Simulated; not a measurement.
# Gd2CCl2: parallel and opposed starts, part 2 of 2

Does Gd2CCl2 prefer parallel or opposed moments?

Plane-wave spin-polarised DFT; first run at PBEsol with U = 6 eV on Gd f; each input names its own settings.

So far, largest site moment (μB): step 2 (order 1, typed as ferro ++) 6.95; step 3 (antiferromagnetic, start moments [7.0, -7.0, 0.0, 0.0, 0.0] μB …) 6.96.

In doubt: couplings from runs with rigid moments are approximate, which bears on exchange couplings and what follows from them.

### 4. Run 3 (antiferro q=(0,1/2,0) +−+−)

Level of this step: PBEsol with U = 6 eV on Gd f; plane-wave spin-polarised DFT, collinear, default PAW files, self-consistent single point.

Wavevectors q are in fractions of the reciprocal vectors of the first cell as typed.

The cell is doubled to 10 atoms to hold this order.

Contents of input.yaml:

```yaml
crystal:
  lattice:
    - [3.7633, 0.0, 0.0]
    - [-3.7633, 6.5182268042, 0.0]
    - [0.0, 0.0, 9.4593]
  atoms:
    - { symbol: Gd, position: [0.3333333333, 0.3333333334, 0.35475], spin: 7.0 }
    - { symbol: Gd, position: [0.3333333333, 0.8333333333, 0.35475], spin: -7.0 }
    - { symbol: Gd, position: [0.6666666667, 0.1666666666, 0.64525], spin: 7.0 }
    - { symbol: Gd, position: [0.6666666667, 0.6666666666, 0.64525], spin: -7.0 }
    - { symbol: C, position: [0.0, 0.0, 0.5] }
    - { symbol: C, position: [0.0, 0.5, 0.5] }
    - { symbol: Cl, position: [0.3333333333, 0.3333333334, 0.8343] }
    - { symbol: Cl, position: [0.3333333333, 0.8333333333, 0.8343] }
    - { symbol: Cl, position: [0.6666666667, 0.1666666666, 0.1657] }
    - { symbol: Cl, position: [0.6666666667, 0.6666666666, 0.1657] }
magnetization:
  spin_polarized: true
kpoints:
  mp_grid: { grid: [8, 4, 4] }
hamiltonian:
  xc: pbesol
  hubbard:
    sites: [{ species: Gd, l: f, u_eff: 6.0 }]
    projectors: ortho-atomic
scf:
  occupations: { method: fermi_dirac, width: 0.05 }
  lower_state_search: "off"
checkpoint:
  write: ground.run
  compress: false
  write_wavefunctions: false
  write_every: 100000
```

Command:

```console
$ dft run input.yaml --threads 4 --pin off --max-ram 8192MiB --backend cpu --events-out ev --progress --plain --runs-dir out
```

Numbers of over 12 decimals in the logs are rounded to 6 here.

What it wrote:

```text
[...]
Crystal: 10 atoms, lattice volume = 232.037 Å³
Basis set: ecut = 420 eV, 4523 PW (Γ)
Bands: 82, of which v1, the nominal top of the filled ones, is band 54 counted from 1 (53 counted from 0)
Symmetry: 4 space group operations
[...]
k-points: 46 of 128
[...]
Starting moments: Σ|m| = 28 μB on 4 of 10 sites
[...]
Free energy (F): -41662.473105 eV
[...]
Internal energy: -41662.472936 eV  (E = F + TS)
E sigma→0 (E₀):  -41662.473020 eV
Entropy (-TS):   -0.000169 eV (-0.017 meV/atom)
Fermi energy:    8.510070 eV
[...]
Occupation matrices written to <dir>
[key lines of the parts left out:]
SCF converged after 18 iterations
Magnetization: 0.0000 μB (54.0000 up, 54.0000 down)
```

Elapsed: 74 s, on 4 threads of Arm Neoverse V1, shared host; peak memory 1.9 GiB; 4.8 min of CPU time.

Site moment by atom:

| atom | site moment (μB) |
| --- | --- |
| Gd1 | 6.96 |
| Gd2 | -6.96 |
| Gd3 | 6.96 |
| Gd4 | -6.96 |
| C5 | 0.00 |
| C6 | 0.00 |
| Cl7 | -0.01 |
| Cl8 | 0.01 |
| Cl9 | -0.01 |
| Cl10 | 0.01 |

The run ends antiferromagnetic, with moments up to 6.96 μB, 1.33 meV an atom below the first run in free energy.

### 5. Order 4, typed as antiferro q=(0,1/2,0) +−−+

A self-consistent run from these starting moments shows which magnetic state they lead to.

The cell is doubled to 10 atoms to hold this order.

Edit input.yaml of step 4 so:

```diff
@@ -8,4 +8,4 @@
     - { symbol: Gd, position: [0.3333333333, 0.8333333333, 0.35475], spin: -7.0 }
-    - { symbol: Gd, position: [0.6666666667, 0.1666666666, 0.64525], spin: 7.0 }
-    - { symbol: Gd, position: [0.6666666667, 0.6666666666, 0.64525], spin: -7.0 }
+    - { symbol: Gd, position: [0.6666666667, 0.1666666666, 0.64525], spin: -7.0 }
+    - { symbol: Gd, position: [0.6666666667, 0.6666666666, 0.64525], spin: 7.0 }
     - { symbol: C, position: [0.0, 0.0, 0.5] }
```

What it wrote:

```text
[...]
Crystal: 10 atoms, lattice volume = 232.037 Å³
Basis set: ecut = 420 eV, 4523 PW (Γ)
Bands: 82, of which v1, the nominal top of the filled ones, is band 54 counted from 1 (53 counted from 0)
Symmetry: 4 space group operations
[...]
k-points: 46 of 128
[...]
Starting moments: Σ|m| = 28 μB on 4 of 10 sites
[...]
Free energy (F): -41662.455680 eV
[...]
Internal energy: -41662.455356 eV  (E = F + TS)
E sigma→0 (E₀):  -41662.455518 eV
Entropy (-TS):   -0.000324 eV (-0.032 meV/atom)
Fermi energy:    8.530799 eV
[...]
Occupation matrices written to <dir>
[key lines of the parts left out:]
SCF converged after 19 iterations
Magnetization: 0.0000 μB (54.0000 up, 54.0000 down)
```

The job ended after 71 s (4 threads; peak memory 1.9 GiB).

The run ends antiferromagnetic, with moments up to 6.95 μB, 0.411 meV an atom above the first run in free energy.

### 6. The states side by side

Lowest of the starts tried; no proof of the ground state. Ranking, by row:

| typed order | final state | order kept | energy over the lowest (meV an atom) | energy (meV a magnetic atom) | largest moment (μB) | net moment (μB a cell) | atoms |
| --- | --- | --- | --- | --- | --- | --- | --- |
| antiferro q=(0,1/2,0) +-+- | antiferromagnetic | yes | 0 | 0 | 6.963 | 0 | 10 |
| antiferro +- | antiferromagnetic | yes | 0.653 | 1.634 | 6.961 | 0 | 5 |
| ferro ++ | ferromagnetic | yes | 1.331 | 3.328 | 6.949 | 14 | 5 |
| antiferro q=(0,1/2,0) +--+ | antiferromagnetic | yes | 1.742 | 4.356 | 6.954 | 0 | 10 |

### 7. Against a Heisenberg model

Couplings from a run on the lowest state (rigid moments), the nearest shells, then any above a tenth of the largest J:

| pair | distance (Å) | mean J (meV) | range within the shell (meV) |
| --- | --- | --- | --- |
| Gd–Gd | 3.50 | -0.0254 | 0.29 |
| Gd–Gd | 3.76 | -0.243 | 0.078 |
| Gd–Gd | 5.14 | -0.662 | 0.0092 |
| Gd–Gd | 6.37 | -0.00341 | 0 |
| Gd–Gd | 6.52 | -0.0222 | 0 |
| Gd–Gd | 7.05 | -3.1e-4 | 0 |
| Gd–Gd | 7.53 | -0.0278 | 0 |
| Gd–Gd | 8.00 | -4.8e-4 | 0 |

With E = −Σ J e·e over ordered pairs, summed pair by pair out to 11.21 Å, the orders cost (meV a magnetic atom):

| typed order | self-consistent | from the couplings |
| --- | --- | --- |
| antiferro q=(0,1/2,0) +-+- | 0.0 | 0.0 |
| antiferro +- | 1.6 | 2.3 |
| ferro ++ | 3.3 | 7.0 |
| antiferro q=(0,1/2,0) +--+ | 4.4 | 4.5 |

### 8. Outcome

```
lowest state found                : antiferromagnetic (typed antiferro q=(0,1/2,0) +−+−)
largest site moment in that state : 6.96 μB
net moment a cell in that state   : 0 μB
next state                        : antiferromagnetic, 1.63 meV a magnetic atom higher
```

What this shows: Of the runs that finished, the antiferromagnetic state from the start «antiferro q=(0,1/2,0) +−+−» lies lowest, with moments up to 6.96 μB, 1.6 meV a magnetic atom below the next, another antiferromagnetic state. The two lowest states lie so close that the mesh, the functional or spin–orbit coupling could swap them. The moments on Gd change by no more than 1 % between the orders, so they keep their size. The couplings rank the orders otherwise than the self-consistent runs; why was not tested.

**Limits.** Only 4 distinct end states were reached, which is no proof of the ground state: further patterns and wavevectors are not in the ranking. The cell is a database entry; whether it is the phase that this substance takes at low temperature was not checked, so the results belong to this structure alone. The program's own search for lower states was off in the run that this rests on. The 4f shell is half filled, so it carries no orbital moment to first order.

[Logs and program files are shortened in this print: banners, set-up blocks, solver, clock and traceback lines can be left out without a mark of their own.]

[Logs are printed without paths, hosts, clocks, repeated set-up lines and the standing remarks that a program may print on its own settings, such as how far it seeks lower states.]

[Hosts, paths, dates, database ids (printed as entryN), source tags and the programs' standing remarks are cut or masked in the printed files.]

[Where a cell is said to come from a database of computed structures, the database is the Materials Project.]
